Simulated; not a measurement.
# Charge state −1 of Cd_Al in AlN (F-43m), part 2 of 2

Aim: the structure, spin and electronic states of Cd_Al in AlN (F-43m) with charge −1. The model is a cell of 54 host atoms with 1 Al taken out and 1 Cd put in.

Plane-wave PAW DFT, r2SCAN; relaxation and single points of a defect supercell at fixed charge in a uniform background.

So far: The starting structure; Relaxation, r2SCAN.

**3. Single point on the relaxed structure**

Level of this step: plane-wave PAW DFT, r2SCAN; single point of a charged defect supercell on the structure relaxed with r2SCAN; PAW set soft_1.

The relaxed structure is kept and the sampling changed to a 2×2×2 shifted mesh. This run also reports how far each state near the gap is spread.

The sampling is now a 2×2×2 shifted mesh.

The input, qm1.point/input.yaml:

```yaml
crystal:
  checkpoint: "../qm1.relax.run"
  host: checkpoint
total_charge: -1
basis:
  ecutwfc: 500
  xc_grid: 2
hamiltonian:
  xc: r2scan
  pseudopotentials: { kind: paw, paw: { folder: soft_1 } }
kpoints:
  mp_grid: { grid: [2, 2, 2], shift: [0.5, 0.5, 0.5] }
scf:
  occupations: { method: fermi_dirac, width: 0.01 }
  max_iter: 100
output:
  forces: true
  eigenvalues: true
  charged_corrections:
    epsilon: 4.64
    static_epsilon: 8.51
    defect_position: [0.333333, 0.666667, 0.666667]
  eigenstates: { localisation: true }
  populations: true
  band_densities: [{ bands: [v1, v1] }, { bands: [c1, c1] }]
  write_density: true
  write_potential: true
  volumetric_format: npy
  elf: true
checkpoint:
  read: "../qm1.relax.run"
  write: "../qm1.point.run"
  compress: false
  write_wavefunctions: false
  write_every: 100000
```

The run is started by

```console
$ dft run input.yaml --threads 4 --pin off --max-ram 7536MiB --backend cpu --events-out ev --progress --plain --runs-dir out
```

Numbers of over 12 decimals in the logs are rounded to 6 here.

What it wrote:

```text
[...]
Warning: the atoms were moved onto the symmetric positions of the space group found under crystal.symmetry.tolerance 1.0e-5 (fractional; [...]
Warning: at least one further symmetry operation maps every atom of the structure, as the run holds it, onto an atom to within 2.04e-5 (fractional), and is not used: no operation is sought that the atoms, as the run holds them, miss by more than 2.00e-5, [...]
Warning: checkpoint.read: the run can stay near the saved state's solution: 48 site(s) moved relative to the saved geometry (max |Δs| = 5.973e-6 fractional); [...]
crystal.checkpoint: the structure is that of <dir>, a `relax` run, at its step 6: its result, under r2scan at a charge of -1 e; 54 atoms read, 0 with a starting moment; crystal.structure_sha256 for this input is
[...]
Crystal: 54 atoms, lattice volume = 563.102 Å³
Basis set: ecut = 500 eV, 14331 PW (Γ), exchange–correlation on 144×144×144 points (8 copies of the dense FFT grid, shifted against one another)
Bands: 171, of which v1, the nominal top of the filled ones, is band 117 counted from 1 (116 counted from 0)
Symmetry: 2 space group operations
[...]
k-points: 3 of 8 (time reversal used)
[...]
SCF iter   7: F=-32781.414049 eV  HF=-32781.414049 eV  |F-HF|=1.28e-8  |Δ(HF+E_count)|=   2.80e-8  Δρ=1.94e-6  dr2=1.92e-8  dr2_τ=2.31e-9  ethr=4.27e-11  ⟨swp⟩=16.3  Hψ=3327  notcnv=0
SCF 1 converged in 7 iterations: F = -32781.414049 eV  dr2 = 1.92e-8
[...]
SCF converged after 7 iterations
Free energy (F): -32781.414049 eV
[...]
Internal energy: -32781.414049 eV  (E = F + TS)
E sigma→0 (E₀):  -32781.414049 eV
Fermi energy:    9.680777 eV
[...]
--- Forces (eV/Å), atoms counted from 1 ---
  atom   1  Al     0.03469273     0.04397326     0.04405231
  atom   2  N     -0.04313818    -0.03966412    -0.03954801
  [... 2 atoms left out ...]
  atom   5  Al     0.03975119     0.03343507     0.06166432
  [... 7 atoms left out ...]
  atom  13  Al     0.03964959     0.06158327     0.03346991
  [... 3 atoms left out ...]
  atom  17  Al     0.00673826     0.03293597     0.03265973
  atom  18  N     -0.00755313     0.04388767     0.04397096
  [... 2 atoms left out ...]
  atom  21  Al     0.06166432     0.03343507     0.03975119
  [... 8 atoms left out ...]
  atom  30  N      0.04349488    -0.00715031     0.04349488
  [... 2 atoms left out ...]
  atom  33  Al     0.03265973     0.03293597     0.00673826
  atom  34  N      0.04397096     0.04388767    -0.00755313
  atom  35  Cd    -0.03156486    -0.03249861    -0.03156486
  atom  36  N     -0.11344933    -0.11397678    -0.11344933
  [... 18 atoms left out ...]
  max |Σ_I F_I| component: 6.89e-3 eV/Å
--- Charged-cell corrections in eV (Makov–Payne, q = -1.000 e, ε = 4.640 of the electrons, 8.510 with the ions) ---
[...]
E_corr1          = +0.542727  (monopole, q²α_M/2εL)
  F Makov-Payne    = n/a  (the rows are of the electrons' constant alone; dft place-levels tells what screens the charge)
[...]
--- Band table (eV) ---
[...]
[... further k-points left out ...]
--- Löwdin populations: 54 sites ---
  site symbol       q [e]
     0     Al      1.8997
     1      N      6.0518
  [... 2 atoms left out ...]
     4     Al      1.9234
  [... 7 atoms left out ...]
    12     Al      1.9234
  [... 3 atoms left out ...]
    16     Al      1.9212
    17      N      6.1546
  [... 2 atoms left out ...]
    20     Al      1.9234
  [... 8 atoms left out ...]
    29      N      6.1546
  [... 2 atoms left out ...]
    32     Al      1.9212
    33      N      6.1546
    34     Cd     18.4502
    35      N      6.1529
  [... 18 atoms left out ...]
  spilling = 0.008201 (of n_electrons = 234.000000)
--- Band densities, each state counted as filled ---
  window                                       electrons  max residual (eV)  cut levels
  bands: [v1, v1]                               2.000000            6.1e-10           1
  bands: [c1, c1]                               2.000000             1.9e-4           0
```

The job ended after 37 s (4 threads of Arm Neoverse V1, shared host; peak memory 2.1 GiB).

The column dr2 measures how far the density is from self-consistency, as an energy; F and HF (Harris–Foulkes) agree once it is small.

Under r2SCAN at a 2×2×2 shifted mesh the largest force component on this structure is 0.11 eV/Å, so it isn't at rest in these settings.

States next to the filling edge at the first k-point, on the run's own zero (eigenstates.tsv). The participation number counts the atoms that a state is spread over, of 54; bands count from 0.

| spin | band | energy (eV) | occupation | participation | largest share on | share |
| --- | --- | --- | --- | --- | --- | --- |
| both | 111 | 6.755 | 2.00 | 26.0 | N36 | 0.08 |
| both | 112 | 6.856 | 2.00 | 29.2 | N38 | 0.05 |
| both | 113 | 6.856 | 2.00 | 29.2 | N38 | 0.05 |
| both | 114 | 7.551 | 2.00 | 5.3 | N36 | 0.39 |
| both | 115 | 7.878 | 2.00 | 6.1 | N30 | 0.34 |
| both | 116 | 7.879 | 2.00 | 6.1 | N18 | 0.26 |
| both | 117 | 12.082 | 0.00 | 49.2 | Cd35 | 0.04 |
| both | 118 | 12.254 | 0.00 | 48.3 | Al11 | 0.03 |
| both | 119 | 12.254 | 0.00 | 48.3 | Al15 | 0.03 |
| both | 120 | 12.269 | 0.00 | 52.6 | N10 | 0.03 |
| both | 121 | 12.975 | 0.00 | 46.8 | Al3 | 0.03 |

Under r2SCAN at the first k-point of a 2×2×2 shifted mesh, the highest filled state is spread over 6 of 54 atoms, and the lowest empty one, 4.20 eV above it, is spread over 49 of 54 atoms.

Löwdin populations of the atoms near the centre, and their excess over far atoms of the same element, which can also hold differences between inequivalent host sites (the log counts sites from 0):

| atom | distance from the centre (Å) | electrons | excess |
| --- | --- | --- | --- |
| Cd35 | 0.02 | 18.450 | - |
| N18 | 2.13 | 6.155 | 0.093 |
| N34 | 2.13 | 6.155 | 0.093 |
| N30 | 2.14 | 6.155 | 0.093 |
| N36 | 2.16 | 6.153 | 0.092 |
| Al5 | 3.10 | 1.923 | 0.026 |
| Al17 | 3.10 | 1.921 | 0.023 |
| Al21 | 3.10 | 1.923 | 0.026 |

Smooth density of the highest filled band in the ac plane at fractional y = 0.667, through the centre, with atoms of Al and Cd within 0.45 Å of it.

Ten steps, logarithmic in the rise over the least value, from '_' (0.00 Å⁻³) to '@' (0.13 Å⁻³), each cell a mean:
```
____..________________......____________..::::......
--::::::....______..::::..____________________..::--
====--------::..__..----::..______..__________..--==
++++++**++====--::..--====--..__............__..--==
==++##%%##++++++==::..======--....::::::::--::__::--
::--##%%%%++++####==....--==--::....::::::----::..::
__::++####++**%%%%**......::--::____....__::--::..__
__..--++**==++%%@@@@##++--......____________::::..__
____::--==--::++%%@@%%##++::________________________
______..::......++%%##**++==::______________________
____________..::--==++++++==--..____________________
__..________..::==**####**++--::____________________
____..________::==**%%%%##**==::..__________________
________..____..--==**####**==::..____....__________
________....____....::==++++==::..______..__________
______________________::==++++--..__________________
______________________::======--..__________________
________________........::----::..::--::..__________
________________..::--::____..__..--====::__________
__________________::----::..____..--++++--..________
__..________________::----..____..::==++--::::..____
__....______________....::..______..::::--====--..__
____________________..::::..____________--++++==::__
____________________..::::::..__________::====--::__
```
Columns run along a (9.3 Å), rows up along c (9.3 Å). Atoms in or near the plane, at fractional coordinates: Al at (0.00, 0.00), Al at (0.00, 0.33), Al at (0.00, 0.67), Al at (0.33, 0.00), Al at (0.33, 0.33), Cd at (0.33, 0.67), Al at (0.67, 0.00), Al at (0.67, 0.33), Al at (0.67, 0.67).

Smooth density of the lowest empty band in the ac plane at fractional y = 0.667, through the centre, with atoms of Al and Cd within 0.45 Å of it.

Ten steps, logarithmic in the rise over the least value, from '_' (0.02 × 1e-2 Å⁻³) to '@' (1.82 × 1e-2 Å⁻³), each cell a mean:
```
__==######%%%%##++..--****######**--::++**********==
--==**##%%%%%%%%##++--++**########**==++**######**++
====++####%%%%####**====++**######**++++**######**++
====++++**######**++++==--++**####**++==++****##**++
====++++==++++++++==++**++--++******++======++****++
==--++++--::++****==--****==--++++++==--======++++++
::==++++==--++%%%%##++--++++++==::::::==++**++==--::
__==******++++%%@@@@##====******--__::++######**++..
..==########**##@@@@%%++++**####**==::**##%%%%%%##++
++==##%%%%%%##****####++**####%%%%**==++##%%%%%%%%##
**==++##%%%%%%##**====--++####%%%%##++==**##%%%%%%##
**====**##%%%%%%##++----==**##%%%%##**====**##%%%%##
**======**##%%%%##**++++++++####%%##**====++**######
++========++**####**++++++++**####**++========++****
--::============++==================----==++====----
__::++******++==....::==========..__..==********==..
..--**##########==..--++++++++++==::::++##########++
++--**####%%%%%%##==--++**********++--++##%%%%%%%%##
**====**##%%%%%%%%**==++**######****====##%%%%%%%%##
**++==++##%%%%%%%%##++==++**######**++--++##%%%%%%##
**++====++##%%%%%%##++--==++**####**++====**##%%%%##
++========++**####**++----==++******++++==--++**####
----==++++========------==++++==----====++==----====
__--****####**==..__--++++****++::__::==****++++--__
```
Columns run along a (9.3 Å), rows up along c (9.3 Å). Atoms in or near the plane, at fractional coordinates: Al at (0.00, 0.00), Al at (0.00, 0.33), Al at (0.00, 0.67), Al at (0.33, 0.00), Al at (0.33, 0.33), Cd at (0.33, 0.67), Al at (0.67, 0.00), Al at (0.67, 0.33), Al at (0.67, 0.67).

Electrostatic potential energy in the ac plane at fractional y = 0.667, through the centre, with atoms of Al and Cd within 0.45 Å of it. With pseudopotentials it is smooth inside the atoms' cores, unlike the true potential.

Values in eV, 13 rows by 16 columns, each cell a mean:
```
  5  -5   6   9   0   3  -1   1   9   3   1   3  -3   8   6  -1
  3   3   8  10   9   5   2   6  10  10   7   2   4   9  10   9
  6   2   9   6   0   4   7   3   7   3   4   5  -3   6   5   3
  1   3   9   0 -10 -10  -4   7   6  -4   4  -1   2   5  -3   3
 11  -4   7   7  -7 -10 -10   1   9   0   6   7  -2   8   3   1
 -1  -2   7  10   7  -2  -6   2   9   9   3  -2   0   8   9   4
  8   1   6   9   7   9   8   9   9   7   8   6   1   8   7   7
 -1   0   0   3  -4  -1   3   2   5  -4  -2   0  -1   3  -2  -3
 12  -3   8   5  -1  15   0   5   8  -2  12   6   0   9   0   5
 -1  -5   6   9   3  -1  -3   2  10   7  -1  -1  -3   8   8   0
  7   3   8   9   8   8   4   6  10   9   9   5   4   9   9   9
  3  -2   0   4  -3   0   1  -3   6  -1  -1   3  -4   4   1  -2
  6   0   7   3   0  10  -1   5   6  -3  10   2   3   7  -2   7
```
Columns run along a (9.3 Å; values clipped at the 3rd and 97th percentile), rows up along c (9.3 Å). Atoms in or near the plane, at fractional coordinates: Al at (0.00, 0.00), Al at (0.00, 0.33), Al at (0.00, 0.67), Al at (0.33, 0.00), Al at (0.33, 0.33), Cd at (0.33, 0.67), Al at (0.67, 0.00), Al at (0.67, 0.33), Al at (0.67, 0.67).

From the caveats of place-levels on the r2SCAN run of this state at a 2×2×2 shifted mesh, each cut to its opening words:

- charge −1: it parts from the run at its places by a charge that spreads by about 1.3 Å along one vector (1.3 Å or more is wide), by its potential at epsilon 4.64, taken [...]
- charge −1: its alignment with the host at atomic sites is doubtful: the mean over the far sites moves by +0.2907 eV from their farther parts to their nearer, more than [...]

**4. Results**

```yaml
charge: −1
total_moment: none, the run has no spin polarisation
energy_gained_in_the_first_finished_relaxation_of_this_state_as_set_up: 5.03 eV, from the randomly displaced start
largest_displacement_from_the_ideal_sites: 0.26 Å
neighbours_of_cd35: N 2.14, N 2.14, N 2.14, N 2.14, Al 3.09, Al 3.09, Al 3.09, Al 3.10, Al 3.10, Al 3.10, Al 3.10, Al 3.10, Al 3.10, Al 3.12 Å
move_of_cd35_off_its_site: 0.02 Å
highest_filled_state_at_the_first_k_point: spread over 6 of 54 atoms
lowest_empty_state_at_the_first_k_point: 4.20 eV above it, spread over 49 of 54 atoms
```

What this shows: At charge −1 the cell relaxes by 5.03 eV from its start (a figure that depends in part on that start) in its first finished relaxation; after the last one (r2SCAN) atoms stand up to 0.26 Å from the ideal sites; at the first k-point the highest filled state is spread over 6 of 54 atoms and the lowest empty one lies 4.20 eV above it. place-levels (r2SCAN) holds charge −1 at 0 μB, and puts (0/−1) at 0.98 eV above the valence top, with a gap of 3.92 eV. The energy fell by 5.034 eV from the randomly displaced start; against the sites as typed, N36 ends farthest off, by 0.26 Å, once the mean shift is taken out. Against a neutral run at the same places, place-levels reads the difference in charge as wide (1.34 Å where it is widest against the cell, wide from 1.31 Å); the carrier so read can be that of either run. Limits: r2SCAN makes the gap too small and tends to spread out bound carriers; spin–orbit coupling, which can matter with heavy atoms, is left out; force components of up to 0.11 eV/Å remain in a run at the final settings.

[Logs are printed without paths, hosts, clocks, repeated set-up lines and the standing remarks that a program may print on its own settings, such as how far it seeks lower states.]

[Hosts, paths, dates, database ids (printed as entryN), source tags and the programs' standing remarks are cut or masked in the printed files.]

[A defect's name tells the site on which it was built; relaxed atoms can leave that site.]

[For some hosts the program warned that the k-mesh of the response run may be too coarse for force constants and the static dielectric constant; such warnings are not shown here.]
